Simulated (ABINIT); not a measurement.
# BP (P6_3mc): G0W0 with ABINIT, start to end, part 2 of 3

Aim: the G0W0 gap of BP (P6_3mc) on LDA, step by step.

ABINIT 10.8.3; LDA and many-body steps on it, plane waves. Known limits of the many-body steps: not at the basis limit; coarse k mesh.

So far. Step 2 (Ground state): The gap is indirect, with the least direct gap 1.80 eV higher.

## Step 3: Bands along the symmetry lines

Level of this step: DFT, LDA, plane waves, norm-conserving pseudopotentials (ABINIT).

The cheap functional maps the bands first; the places of the edges decide which points the dearer methods must see.

Contents of run.abi:

```
acell 3*1.0 Angstrom
rprim 
  3.188315636131 0.000000000018 0.000000000000
  -1.594157818081 2.761162336164 0.000000000000
  0.000000000000 0.000000000000 5.290073530000
ntypat 2
znucl 5 15
natom 4
typat 1 1 2 2
xred 
  0.666666666667 0.333333333333 0.500407340000
  0.333333333333 0.666666666667 0.000407340000
  0.666666666667 0.333333333333 0.874592660000
  0.333333333333 0.666666666667 0.374592660000
pp_dirpath "pseudos"
pseudos "B.upf, P.upf"
ecut 34
iscf -2
irdden 1
kptopt 0
nkpt 75
kpt 
  0.00000000 0.00000000 0.00000000
  0.06250000 0.00000000 0.00000000
  0.12500000 0.00000000 0.00000000
  0.18750000 0.00000000 0.00000000
  0.25000000 0.00000000 0.00000000
  0.31250000 0.00000000 0.00000000
  0.37500000 0.00000000 0.00000000
  0.43750000 0.00000000 0.00000000
  0.50000000 0.00000000 0.00000000
  0.47916667 0.04166667 0.00000000
  0.45833333 0.08333333 0.00000000
  0.43750000 0.12500000 0.00000000
  0.41666666 0.16666666 0.00000000
  0.39583333 0.20833333 0.00000000
  0.37500000 0.25000000 0.00000000
  0.35416666 0.29166666 0.00000000
  0.33333333 0.33333333 0.00000000
  0.29166666 0.29166666 0.00000000
  0.25000000 0.25000000 0.00000000
  0.20833333 0.20833333 0.00000000
  0.16666666 0.16666666 0.00000000
  0.12500000 0.12500000 0.00000000
  0.08333333 0.08333333 0.00000000
  0.04166667 0.04166667 0.00000000
  0.00000000 0.00000000 0.00000000
  0.00000000 0.00000000 0.06250000
  0.00000000 0.00000000 0.12500000
  0.00000000 0.00000000 0.18750000
  0.00000000 0.00000000 0.25000000
  0.00000000 0.00000000 0.31250000
  0.00000000 0.00000000 0.37500000
  0.00000000 0.00000000 0.43750000
  0.00000000 0.00000000 0.50000000
  0.06250000 0.00000000 0.50000000
  0.12500000 0.00000000 0.50000000
  0.18750000 0.00000000 0.50000000
  0.25000000 0.00000000 0.50000000
  0.31250000 0.00000000 0.50000000
  0.37500000 0.00000000 0.50000000
  0.43750000 0.00000000 0.50000000
  0.50000000 0.00000000 0.50000000
  0.47916667 0.04166667 0.50000000
  0.45833333 0.08333333 0.50000000
  0.43750000 0.12500000 0.50000000
  0.41666666 0.16666666 0.50000000
  0.39583333 0.20833333 0.50000000
  0.37500000 0.25000000 0.50000000
  0.35416666 0.29166666 0.50000000
  0.33333333 0.33333333 0.50000000
  0.29166666 0.29166666 0.50000000
  0.25000000 0.25000000 0.50000000
  0.20833333 0.20833333 0.50000000
  0.16666666 0.16666666 0.50000000
  0.12500000 0.12500000 0.50000000
  0.08333333 0.08333333 0.50000000
  0.04166667 0.04166667 0.50000000
  0.00000000 0.00000000 0.50000000
  0.50000000 0.00000000 0.50000000
  0.50000000 0.00000000 0.43750000
  0.50000000 0.00000000 0.37500000
  0.50000000 0.00000000 0.31250000
  0.50000000 0.00000000 0.25000000
  0.50000000 0.00000000 0.18750000
  0.50000000 0.00000000 0.12500000
  0.50000000 0.00000000 0.06250000
  0.50000000 -0.00000000 0.00000000
  0.33333333 0.33333333 0.50000000
  0.33333333 0.33333333 0.43750000
  0.33333333 0.33333333 0.37500000
  0.33333333 0.33333333 0.31250000
  0.33333333 0.33333333 0.25000000
  0.33333333 0.33333333 0.18750000
  0.33333333 0.33333333 0.12500000
  0.33333333 0.33333333 0.06250000
  0.33333333 0.33333333 0.00000000
istwfk *1
nband 15
nbdbuf 2
tolwfr 1e-08
nstep 40
prtwf 0
prtvol 0
indata_prefix "in"
outdata_prefix "out"
tmpdata_prefix "tmp"
```

Command:

```bash
> OMP_NUM_THREADS=1 mpirun -n 4 abinit run.abi > log
```

Numbers of over 12 decimals in the logs are rounded to 6 here.

Log:

```text
.Version 10.8.3 of ABINIT. v10.8.2 released Aug 2026.

 Symmetries : space group P6_3 m c (#186); Bravais hP (primitive hexag.)
[... echo of the input left out ...]
== DATASET  1 ==================================================================
-   mpi_nproc: 4, omp_nthreads: 1 (-1 if OMP is not activated)

--- !DatasetInfo
iteration_state: {dtset: 1, }
dimensions: {natom: 4, nkpt: 75, mband: 15, nsppol: 1, nspinor: 1, nspden: 1, mpw: 3006, }
cutoff_energies: {ecut:  34.0, pawecutdg:  -1.0, }
electrons: {nelect:   1.60000000E+01, charge:   0.00000000E+00, occopt:   1.00000000E+00, tsmear:   1.00000000E-02, }

 Real(R)+Recip(G) space primitive vectors, cartesian coordinates (Bohr,Bohr^-1):
 R(1)=  6.0250434  0.0000000  0.0000000  G(1)=  0.1659739  0.0958251  0.0000000
 R(2)= -3.0125217  5.2178406  0.0000000  G(2)=  0.0000000  0.1916502  0.0000000
 R(3)=  0.0000000  0.0000000  9.9967902  G(3)=  0.0000000  0.0000000  0.1000321
 Unit cell volume ucvol=  3.1427625E+02 bohr^3
 Angles (23,13,12)=  9.00000000E+01  9.00000000E+01  1.20000000E+02 degrees

 getcut: wavevector=  0.0000  0.0000  0.0000  ngfft=  32  32  54
         ecut(hartree)=     34.000   => boxcut(ratio)=   2.02342

--- Pseudopotential description ------------------------------------------------
- B Generated using ONCVPSP code by D. R. Hamann
-  5.00000   3.00000  180309                  znucl, zion, pspdat
12 -1012 1 -1 1498                            pspcod,pspxc,lmax,lloc,mmax
     nproj     2     2     0
  pspatm : epsatm=    3.19369156
         --- l  ekb(1:nproj) -->
             0    8.437831    1.245441
             1   -3.670611   -0.766497
 pspatm: atomic psp has been read  and splines computed

- P Generated using ONCVPSP code by D. R. Hamann
- 15.00000   5.00000  180309                  znucl, zion, pspdat
12 -1012 2 -1 1298                            pspcod,pspxc,lmax,lloc,mmax
     nproj     2     2     2
  pspatm : epsatm=    7.03163270
         --- l  ekb(1:nproj) -->
             0    6.795192    1.078292
[...]
pspatm: atomic psp has been read  and splines computed

--------------------------------------------------------------------------------

================================================================================
 prteigrs : about to open file out_EIG
 Non-SCF case, kpt    1 (  0.00000  0.00000  0.00000), residuals and eigenvalues=
  7.18E-09  2.76E-09  7.13E-09  4.10E-09  7.85E-09  7.82E-09  3.89E-09  7.78E-09
  2.27E-09  5.06E-09  4.40E-09  7.10E-09  4.84E-09  6.50E-09  4.33E-06
 -2.9922E-01 -1.8008E-01 -6.4217E-02  2.0195E-01  2.0195E-01  2.6336E-01
  2.7940E-01  2.7940E-01  3.7971E-01  3.7971E-01  3.9606E-01  3.9734E-01
[...]
Non-SCF case, kpt    2 (  0.06250  0.00000  0.00000), residuals and eigenvalues=
  9.06E-09  9.87E-09  6.24E-09  4.34E-09  7.29E-09  2.73E-09  7.30E-09  3.22E-09
[...]
Non-SCF case, kpt   74 (  0.33333  0.33333  0.06250), residuals and eigenvalues=
[...]
Non-SCF case, kpt   75 (  0.33333  0.33333  0.00000), residuals and eigenvalues=
[...]
-1.3951E-01 -1.3951E-01  2.7906E-03  1.1175E-02  1.1175E-02  9.4802E-02
  9.4802E-02  1.0251E-01  3.1339E-01  5.4665E-01  5.4665E-01  5.5833E-01
[...]
--- !ResultsGS
iteration_state: {dtset: 1, }
comment   : Summary of ground state results
lattice_vectors:
- [  6.0250434,   0.0000000,   0.0000000, ]
- [ -3.0125217,   5.2178406,   0.0000000, ]
- [  0.0000000,   0.0000000,   9.9967902, ]
lattice_lengths: [   6.02504,    6.02504,    9.99679, ]
lattice_angles: [ 90.000,  90.000, 120.000, ] # degrees, (23, 13, 12)
lattice_volume:   3.1427625E+02
convergence: {deltae:  0.000E+00, res2:  0.000E+00, residm:  9.999E-09, diffor:  0.000E+00, }
etotal    :  -1.98888109E+01
entropy   :   0.00000000E+00
fermie    :   2.79400463E-01
cartesian_stress_tensor: null
pressure_GPa: null
xred      :
- [  6.6667E-01,   3.3333E-01,   5.0041E-01,  B]
- [  3.3333E-01,   6.6667E-01,   4.0734E-04,  B]
- [  6.6667E-01,   3.3333E-01,   8.7459E-01,  P]
- [  3.3333E-01,   6.6667E-01,   3.7459E-01,  P]
cartesian_forces: null
force_length_stats: {min: null, max: null, mean: null, }

 Integrated electronic density in atomic spheres:
 ------------------------------------------------
 Atom  Sphere_radius  Integrated_density
[...]
================================================================================

 ----iterations are completed or convergence reached----

 Mean square residual over all n,k,spin=   51.331E-10; max=  99.995E-10
 reduced coordinates (array xred) for    4 atoms
[...]
0.666666666667      0.333333333333      0.874592660000
       0.333333333333      0.666666666667      0.374592660000

 cartesian coordinates (angstrom) at end:
    1      1.594158     0.920387     2.647192
    2     -1.033e-11     1.840775     0.00215486
    3      1.594158     0.920387     4.626659
    4     -1.033e-11     1.840775     1.981623
 length scales=  1.889726125908  1.889726125908  1.889726125908 bohr
              =  1.000000000000  1.000000000000  1.000000000000 angstroms
 prteigrs : about to open file out_EIG
 Eigenvalues (hartree) for nkpt=  75  k points:
 kpt#   1, nband= 15, wtk=  1.00000, kpt=  0.0000  0.0000  0.0000 (reduced coord)
[...]
kpt#   2, nband= 15, wtk=  1.00000, kpt=  0.0625  0.0000  0.0000 (reduced coord)
[...]
kpt#   3, nband= 15, wtk=  1.00000, kpt=  0.1250  0.0000  0.0000 (reduced coord)
[...]
kpt#  74, nband= 15, wtk=  1.00000, kpt=  0.3333  0.3333  0.0625 (reduced coord)
  -0.13917   -0.13917    0.00341    0.00833    0.00833    0.09852    0.09852    0.10073
   0.31648    0.53232    0.53232    0.55800    0.57102    0.57102    0.61615
 kpt#  75, nband= 15, wtk=  1.00000, kpt=  0.3333  0.3333  0.0000 (reduced coord)
  -0.13951   -0.13951    0.00279    0.01117    0.01117    0.09480    0.09480    0.10251
   0.31339    0.54665    0.54665    0.55833    0.57058    0.57058    0.60290

== END DATASET(S) ==============================================================
================================================================================

 -outvars: echo values of variables after computation  --------
            nband          15
             nkpt          75
          spgroup         186
 [... the other variables as echoed above ...]

 Calculation completed.
```

Wall time 9.8 s (4 MPI ranks of Arm Neoverse V2, shared host); peak memory 0.29 GiB; 39 s of CPU time.

This step gave:

```
gap                        : 0.9249 eV
k of the valence top       : 0, 0, 0
k of the conduction bottom : 0.3333, 0.3333, 0
least direct gap           : 2.730 eV
```

The gap is 0.925 eV, as in the run before at this level.

Electronic bands along the path, in eV, zero at the top of the highest filled band; v1 is the highest filled band, c1 the lowest empty one:

| point | v4 | v3 | v2 | v1 | c1 | c2 | c3 | c4 |
| --- | --- | --- | --- | --- | --- | --- | --- | --- |
| Γ | -2.11 | -0.44 | 0.00 | 0.00 | 2.73 | 2.73 | 3.17 | 3.21 |
| halfway | -3.52 | -3.48 | -1.87 | -1.25 | 1.88 | 3.98 | 4.36 | 5.23 |
| M | -6.41 | -4.34 | -4.25 | -2.06 | 1.13 | 3.70 | 4.45 | 4.66 |
| halfway | -6.44 | -5.60 | -4.34 | -3.50 | 1.91 | 3.56 | 6.00 | 6.71 |
| K | -7.30 | -5.02 | -5.02 | -4.81 | 0.92 | 7.27 | 7.27 | 7.59 |
| halfway | -4.80 | -3.82 | -2.25 | -2.10 | 3.06 | 3.73 | 4.53 | 5.26 |
| Γ | -2.11 | -0.44 | 0.00 | 0.00 | 2.73 | 2.73 | 3.17 | 3.21 |
| halfway | -1.89 | -1.89 | -0.47 | -0.47 | 3.18 | 3.18 | 3.35 | 3.73 |
| A | -1.28 | -1.28 | -1.28 | -1.28 | 3.67 | 3.67 | 4.13 | 4.13 |
| halfway | -4.04 | -4.04 | -2.60 | -2.60 | 2.58 | 2.58 | 5.24 | 5.24 |
| L | -3.44 | -3.44 | -3.32 | -3.32 | 2.12 | 2.12 | 2.67 | 2.67 |
| halfway | -5.17 | -5.17 | -3.02 | -3.02 | 2.82 | 2.82 | 4.35 | 4.35 |
| H | -6.50 | -6.50 | -2.85 | -2.85 | 3.13 | 3.13 | 4.78 | 4.78 |
| halfway | -3.97 | -3.97 | -3.63 | -3.63 | 3.77 | 3.77 | 4.96 | 4.96 |
| A | -1.28 | -1.28 | -1.28 | -1.28 | 3.67 | 3.67 | 4.13 | 4.13 |
| jump to L | -3.44 | -3.44 | -3.32 | -3.32 | 2.12 | 2.12 | 2.67 | 2.67 |
| halfway | -5.13 | -4.11 | -3.36 | -2.56 | 1.40 | 2.55 | 3.57 | 5.18 |
| M | -6.41 | -4.34 | -4.25 | -2.06 | 1.13 | 3.70 | 4.45 | 4.66 |
| jump to H | -6.50 | -6.50 | -2.85 | -2.85 | 3.13 | 3.13 | 4.78 | 4.78 |
| halfway | -7.26 | -5.45 | -3.90 | -3.90 | 2.12 | 4.71 | 4.71 | 7.23 |
| K | -7.30 | -5.02 | -5.02 | -4.81 | 0.92 | 7.27 | 7.27 | 7.59 |

## Step 4: Empty states on the mesh, 3×3×2 mesh, 38 bands

The sums over transitions need many empty states on a uniform mesh; this step solves for them.

Contents of run.abi:

```
acell 3*1.0 Angstrom
rprim 
  3.188315636131 0.000000000018 0.000000000000
  -1.594157818081 2.761162336164 0.000000000000
  0.000000000000 0.000000000000 5.290073530000
ntypat 2
znucl 5 15
natom 4
typat 1 1 2 2
xred 
  0.666666666667 0.333333333333 0.500407340000
  0.333333333333 0.666666666667 0.000407340000
  0.666666666667 0.333333333333 0.874592660000
  0.333333333333 0.666666666667 0.374592660000
pp_dirpath "pseudos"
pseudos "B.upf, P.upf"
ecut 34
ngkpt 3 3 2
nshiftk 1
shiftk 0 0 0
kptopt 1
chksymbreak 0
iscf -2
irdden 1
istwfk *1
nband 38
nbdbuf 4
tolwfr 1e-09
nstep 60
prtvol 0
indata_prefix "in"
outdata_prefix "out"
tmpdata_prefix "tmp"
```

Log:

```text
.Version 10.8.3 of ABINIT. v10.8.2 released Aug 2026.

 Symmetries : space group P6_3 m c (#186); Bravais hP (primitive hexag.)
[... echo of the input left out ...]
== DATASET  1 ==================================================================
-   mpi_nproc: 4, omp_nthreads: 1 (-1 if OMP is not activated)

--- !DatasetInfo
iteration_state: {dtset: 1, }
dimensions: {natom: 4, nkpt: 6, mband: 38, nsppol: 1, nspinor: 1, nspden: 1, mpw: 2994, }
cutoff_energies: {ecut:  34.0, pawecutdg:  -1.0, }
electrons: {nelect:   1.60000000E+01, charge:   0.00000000E+00, occopt:   1.00000000E+00, tsmear:   1.00000000E-02, }

 Real(R)+Recip(G) space primitive vectors, cartesian coordinates (Bohr,Bohr^-1):
 R(1)=  6.0250434  0.0000000  0.0000000  G(1)=  0.1659739  0.0958251  0.0000000
 R(2)= -3.0125217  5.2178406  0.0000000  G(2)=  0.0000000  0.1916502  0.0000000
 R(3)=  0.0000000  0.0000000  9.9967902  G(3)=  0.0000000  0.0000000  0.1000321
 Unit cell volume ucvol=  3.1427625E+02 bohr^3
 Angles (23,13,12)=  9.00000000E+01  9.00000000E+01  1.20000000E+02 degrees

 getcut: wavevector=  0.0000  0.0000  0.0000  ngfft=  32  32  54
         ecut(hartree)=     34.000   => boxcut(ratio)=   2.02342

--- Pseudopotential description ------------------------------------------------
- B Generated using ONCVPSP code by D. R. Hamann
-  5.00000   3.00000  180309                  znucl, zion, pspdat
12 -1012 1 -1 1498                            pspcod,pspxc,lmax,lloc,mmax
     nproj     2     2     0
  pspatm : epsatm=    3.19369156
         --- l  ekb(1:nproj) -->
             0    8.437831    1.245441
             1   -3.670611   -0.766497
 pspatm: atomic psp has been read  and splines computed

- P Generated using ONCVPSP code by D. R. Hamann
- 15.00000   5.00000  180309                  znucl, zion, pspdat
12 -1012 2 -1 1298                            pspcod,pspxc,lmax,lloc,mmax
     nproj     2     2     2
  pspatm : epsatm=    7.03163270
         --- l  ekb(1:nproj) -->
             0    6.795192    1.078292
[...]
pspatm: atomic psp has been read  and splines computed

--------------------------------------------------------------------------------

================================================================================
 prteigrs : about to open file out_EIG
 Non-SCF case, kpt    1 (  0.00000  0.00000  0.00000), residuals and eigenvalues=
  9.61E-10  6.51E-10  8.49E-10  1.48E-10  4.41E-10  4.10E-10  3.64E-10  6.37E-10
  2.28E-10  9.21E-10  4.76E-10  1.12E-10  3.66E-10  9.46E-10  3.96E-10  2.70E-10
  5.66E-10  1.35E-10  3.67E-10  9.87E-10  3.89E-10  9.64E-10  3.49E-10  3.03E-10
[...]
7.29E-10  7.66E-10  4.75E-10  3.14E-06  8.32E-04  3.31E-04
 -2.9922E-01 -1.8008E-01 -6.4217E-02  2.0195E-01  2.0195E-01  2.6336E-01
  2.7940E-01  2.7940E-01  3.7971E-01  3.7971E-01  3.9606E-01  3.9734E-01
[...]
1.1529E+00  1.2710E+00  1.2710E+00  1.2885E+00  1.2998E+00  1.4375E+00
  1.4771E+00  1.4943E+00
 prteigrs : prtvol=0 or 1, do not print more k-points.

--- !ResultsGS
iteration_state: {dtset: 1, }
comment   : Summary of ground state results
lattice_vectors:
- [  6.0250434,   0.0000000,   0.0000000, ]
- [ -3.0125217,   5.2178406,   0.0000000, ]
- [  0.0000000,   0.0000000,   9.9967902, ]
lattice_lengths: [   6.02504,    6.02504,    9.99679, ]
lattice_angles: [ 90.000,  90.000, 120.000, ] # degrees, (23, 13, 12)
lattice_volume:   3.1427625E+02
convergence: {deltae:  0.000E+00, res2:  0.000E+00, residm:  9.873E-10, diffor:  0.000E+00, }
etotal    :  -1.98888109E+01
entropy   :   0.00000000E+00
fermie    :   2.79400463E-01
cartesian_stress_tensor: null
pressure_GPa: null
xred      :
- [  6.6667E-01,   3.3333E-01,   5.0041E-01,  B]
- [  3.3333E-01,   6.6667E-01,   4.0734E-04,  B]
- [  6.6667E-01,   3.3333E-01,   8.7459E-01,  P]
- [  3.3333E-01,   6.6667E-01,   3.7459E-01,  P]
cartesian_forces: null
force_length_stats: {min: null, max: null, mean: null, }

 Integrated electronic density in atomic spheres:
 ------------------------------------------------
 Atom  Sphere_radius  Integrated_density
[...]
================================================================================

 ----iterations are completed or convergence reached----

 Mean square residual over all n,k,spin=   49.296E-11; max=  98.729E-11
 reduced coordinates (array xred) for    4 atoms
[...]
0.666666666667      0.333333333333      0.874592660000
       0.333333333333      0.666666666667      0.374592660000

 cartesian coordinates (angstrom) at end:
    1      1.594158     0.920387     2.647192
    2     -1.033e-11     1.840775     0.00215486
    3      1.594158     0.920387     4.626659
    4     -1.033e-11     1.840775     1.981623
 length scales=  1.889726125908  1.889726125908  1.889726125908 bohr
              =  1.000000000000  1.000000000000  1.000000000000 angstroms
 prteigrs : about to open file out_EIG
 Eigenvalues (hartree) for nkpt=   6  k points:
 kpt#   1, nband= 38, wtk=  0.05556, kpt=  0.0000  0.0000  0.0000 (reduced coord)
[...]
0.62011    0.65184    0.70983    0.73562    0.74804    0.74804    0.81317    0.89310
   0.92232    0.92232    1.10149    1.10149    1.12412    1.15293    1.15293    1.27100
   1.27100    1.28849    1.29975    1.43748    1.47714    1.49428
 prteigrs : prtvol=0 or 1, do not print more k-points.

== END DATASET(S) ==============================================================
================================================================================

 -outvars: echo values of variables after computation  --------
            nband          38
             nkpt           6
          spgroup         186
 [... the other variables as echoed above ...]

 Calculation completed.
```

Elapsed: 4.9 s, on 4 MPI ranks; peak memory 0.25 GiB.

This step gave:

```yaml
gap: 0.9249 eV
k_of_the_valence_top: 0, 0, 0
k_of_the_conduction_bottom: 0.3333, 0.3333, 0
least_direct_gap: 2.730 eV
k_points_computed: 6
lowest_point_of_the_top_converged_band_above_the_valence_top: 26.14 eV
```

On this mesh the gap is 0.925 eV.

(Continued in part 3 of 3.)

[Paths, hosts, dates, memory and timing lines, banners, echoed tables and standing remarks are left out of the program output.]

[Logs are printed without paths, hosts, clocks, repeated set-up lines and the standing remarks that a program may print on its own settings, such as how far it seeks lower states.]

[Runs of the session that timed out or met a known fault of the program may be left out.]

[Hosts, paths, dates, database ids (printed as entryN), source tags and the programs' standing remarks are cut or masked in the printed files.]

[G0W0 gaps are taken among the corrected bands and points alone; a level outside them can change the order at an edge.]

[Where the unnamed code stands beside ABINIT at settings called matched, ABINIT's density can come from a denser mesh and the files from another edition; pairs whose starting gaps differed by over 0.03 eV were left out, so agreement reads better than it is.]
